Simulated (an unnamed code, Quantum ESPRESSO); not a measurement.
# GdS (Fm-3m): what goes wrong in a phonon run, part 2 of 2

Aim: a sound run on GdS (Fm-3m), then inputs with one fault each.

Quantum ESPRESSO 7.5; DFT PBEsol, scalar-relativistic, plane waves, PseudoDojo norm-conserving, 4f in core pseudopotentials.

So far. Step 3 (Zone-centre response): The acoustic modes at Γ come out as far as 6.2 cm⁻¹ from zero, where they should vanish, a small numerical error.

## 6. Linear response at Γ: a cutoff far too low

The response is run on the faulty ground state of the step before.

It starts from a fresh copy of the ground state of step 5.

The input, ph.in:

```
phonons
 &inputph
    prefix='x',
    outdir='./tmp',
    fildyn='b.dyn',
    tr2_ph=1.0d-18,
    alpha_mix(1)=0.4,
    nmix_ph=8,
    niter_ph=50,
 /
0.000000000 0.000000000 0.000000000
```

Started as:

```sh
> OMP_NUM_THREADS=1 mpirun -n 4 ph.x -nk 4 -in ph.in > ph.out
```

What it wrote:

```text
[banners, grids, parts of the stress and lines that vanish by symmetry left out]
[banner, memory and clock lines left out]
Program PHONON v.7.5

     ./tmp/x.save/

     IMPORTANT: XC functional enforced from input :
     Exchange-correlation= PBESOL
                           (   1   4  10   8   0   0   0)
     Any further DFT definition will be discarded
     Please, verify this is what you really want

     G-vector sticks info

     Check: negative core charge=   -0.000038
     Reading collected, re-writing distributed wavefunctions in ./tmp/

     Number and degeneracy of irreps per q-point
       N         xq(1)         xq(2)         xq(3)   N irreps
       1   0.000000000   0.000000000   0.000000000       2
        3   3

     Calculation of q =    0.0000000   0.0000000   0.0000000

Possibly too few bands at point    1   0.00000   0.00000   0.00000

     phonons

     bravais-lattice index     =            2
     lattice parameter (alat)  =      10.4018  a.u.
     unit-cell volume          =     281.3630 (a.u.)^3
     number of atoms/cell      =            2
     number of atomic types    =            2
     kinetic-energy cut-off    =      14.0000  Ry
     charge density cut-off    =      56.0000  Ry
     convergence threshold     =      1.0E-18
     beta                      =       0.4000
     number of iterations used =            8
     Exchange-correlation= PBESOL
                           (   1   4  10   8   0   0   0)

     celldm(1)=   10.40181  celldm(2)=    0.00000  celldm(3)=    0.00000
     celldm(4)=    0.00000  celldm(5)=    0.00000  celldm(6)=    0.00000

     crystal axes: (cart. coord. in units of alat)
               a(1) = ( -0.5000  0.0000  0.5000 )
               a(2) = (  0.0000  0.5000  0.5000 )
               a(3) = ( -0.5000  0.5000  0.0000 )

     reciprocal axes: (cart. coord. in units 2 pi/alat)
               b(1) = ( -1.0000 -1.0000  1.0000 )
               b(2) = (  1.0000  1.0000  1.0000 )
               b(3) = ( -1.0000  1.0000 -1.0000 )

     Atoms inside the unit cell:

     Cartesian axes

     site n.  atom      mass           positions (alat units)
        1  Gd    157.2500   tau(    1) = (    0.00000    0.00000    0.00000  )
        2  S      32.0600   tau(    2) = (   -0.50000    0.50000    0.50000  )

     Computing dynamical matrix for
                    q = (   0.0000000   0.0000000   0.0000000 )

     49 Sym.Ops. (with q -> -q+G )

     G cutoff =  153.4780  (   1989 G-vectors)     FFT grid: ( 18, 18, 18)

     number of k points=    72  Marzari-Vanderbilt smearing, width (Ry)=  0.0200
                       cart. coord. in units 2pi/alat
        k(    1) = (   0.0000000   0.0000000   0.0000000), wk =   0.0011574
        k(    2) = (  -0.0833333   0.0833333  -0.0833333), wk =   0.0092593
        k(    3) = (  -0.1666667   0.1666667  -0.1666667), wk =   0.0092593
        [... further k-points left out ...]

     PseudoPot. # 1 for Gd read from file:
     ./pseudo/Gd.upf
     Pseudo is Norm-conserving + core correction, Zval = 11.0
     Using radial grid of 1776 points,  7 beta functions with:
                l(1) =   0
                l(2) =   0
                l(3) =   1
                l(4) =   1
                l(5) =   2
                l(6) =   2
                l(7) =   3

     PseudoPot. # 2 for S  read from file:
     ./pseudo/S.upf
     Pseudo is Norm-conserving + core correction, Zval =  6.0
     Using radial grid of 1146 points,  6 beta functions with:
                l(1) =   0
                l(2) =   0
                l(3) =   1
                l(4) =   1
                l(5) =   2
                l(6) =   2

     Mode symmetry, O_h (m-3m)  point group:

     Atomic displacements:
     There are    2 irreducible representations

     Representation     1      3 modes -  To be done

     Representation     2      3 modes -  To be done

     Alpha used in Ewald sum =   0.5000

     Representation #   1 modes #   1   2   3

     Self-consistent Calculation
      thresh= 1.000E-02 alpha_mix =  0.400 |ddv_scf|^2 =  1.990E-06
      thresh= 1.411E-04 alpha_mix =  0.400 |ddv_scf|^2 =  1.120E-07
      thresh= 3.346E-05 alpha_mix =  0.400 |ddv_scf|^2 =  6.656E-09
      thresh= 8.158E-06 alpha_mix =  0.400 |ddv_scf|^2 =  3.183E-10
      thresh= 1.784E-06 alpha_mix =  0.400 |ddv_scf|^2 =  2.477E-12
      thresh= 1.574E-07 alpha_mix =  0.400 |ddv_scf|^2 =  4.388E-13
      thresh= 6.624E-08 alpha_mix =  0.400 |ddv_scf|^2 =  2.614E-15
      thresh= 5.113E-09 alpha_mix =  0.400 |ddv_scf|^2 =  1.474E-17
      thresh= 3.839E-10 alpha_mix =  0.400 |ddv_scf|^2 =  2.300E-18
      thresh= 1.516E-10 alpha_mix =  0.400 |ddv_scf|^2 =  3.929E-21

     End of self-consistent calculation

     Convergence has been achieved

     Representation #   2 modes #   4   5   6

     Self-consistent Calculation
      thresh= 1.000E-02 alpha_mix =  0.400 |ddv_scf|^2 =  6.601E-06
      thresh= 2.569E-04 alpha_mix =  0.400 |ddv_scf|^2 =  3.272E-07
      thresh= 5.720E-05 alpha_mix =  0.400 |ddv_scf|^2 =  1.999E-08
      thresh= 1.414E-05 alpha_mix =  0.400 |ddv_scf|^2 =  6.810E-10
      thresh= 2.610E-06 alpha_mix =  0.400 |ddv_scf|^2 =  1.116E-11
      thresh= 3.340E-07 alpha_mix =  0.400 |ddv_scf|^2 =  1.517E-12
      thresh= 1.232E-07 alpha_mix =  0.400 |ddv_scf|^2 =  7.273E-15
      thresh= 8.528E-09 alpha_mix =  0.400 |ddv_scf|^2 =  3.443E-17
      thresh= 5.868E-10 alpha_mix =  0.400 |ddv_scf|^2 =  4.214E-18
      thresh= 2.053E-10 alpha_mix =  0.400 |ddv_scf|^2 =  1.226E-20

     End of self-consistent calculation

     Convergence has been achieved

     Number of q in the star =    1
     List of q in the star:
          1   0.000000000   0.000000000   0.000000000

     Diagonalizing the dynamical matrix

     q = (    0.000000000   0.000000000   0.000000000 )

 **************************************************************************
     freq (    1) =      -0.294494 [THz] =      -9.823263 [cm-1]
     freq (    2) =      -0.294494 [THz] =      -9.823263 [cm-1]
     freq (    3) =      -0.294494 [THz] =      -9.823263 [cm-1]
     freq (    4) =       8.607635 [THz] =     287.119809 [cm-1]
     freq (    5) =       8.607635 [THz] =     287.119809 [cm-1]
     freq (    6) =       8.607635 [THz] =     287.119809 [cm-1]
 **************************************************************************

     Mode symmetry, O_h (m-3m)  point group:

     freq (   1-   3) =         -9.8  [cm-1]   --> T_1u G_15  G_4- I
     freq (   4-   6) =        287.1  [cm-1]   --> T_1u G_15  G_4- I
```

Hardware: 4 MPI ranks of Arm Neoverse V2, shared host.

The program raised no error, yet the settings are not those of a careful run.

The fault: a cutoff far too low; the modes run from -10 to 287 cm⁻¹, where the sound run has -6 to 282 cm⁻¹.

The basis can't describe the potentials; the cutoff belongs at or above the value recommended for the files.

## 7. Outcome

- A cutoff typed in eV (pw.x): cut off at the time limit
- A cutoff far too low (pw.x): ran to the end; the pressure is -319.2 GPa against -0.154 GPa in the sound run
- A cutoff far too low (ph.x): ran to the end; the modes run from -10 to 287 cm⁻¹, where the sound run has -6 to 282 cm⁻¹

**Reading.** It runs on without an error for a cutoff far too low; there the results, not the exit status, have to be read. With a cutoff typed in eV the run met its time limit without a result.

[Host names and launcher messages were left out of these logs when they were recorded.]

[Logs are printed without paths, hosts, clocks, repeated set-up lines and the standing remarks that a program may print on its own settings, such as how far it seeks lower states.]

[Hosts, paths, dates, database ids (printed as entryN), source tags and the programs' standing remarks are cut or masked in the printed files.]
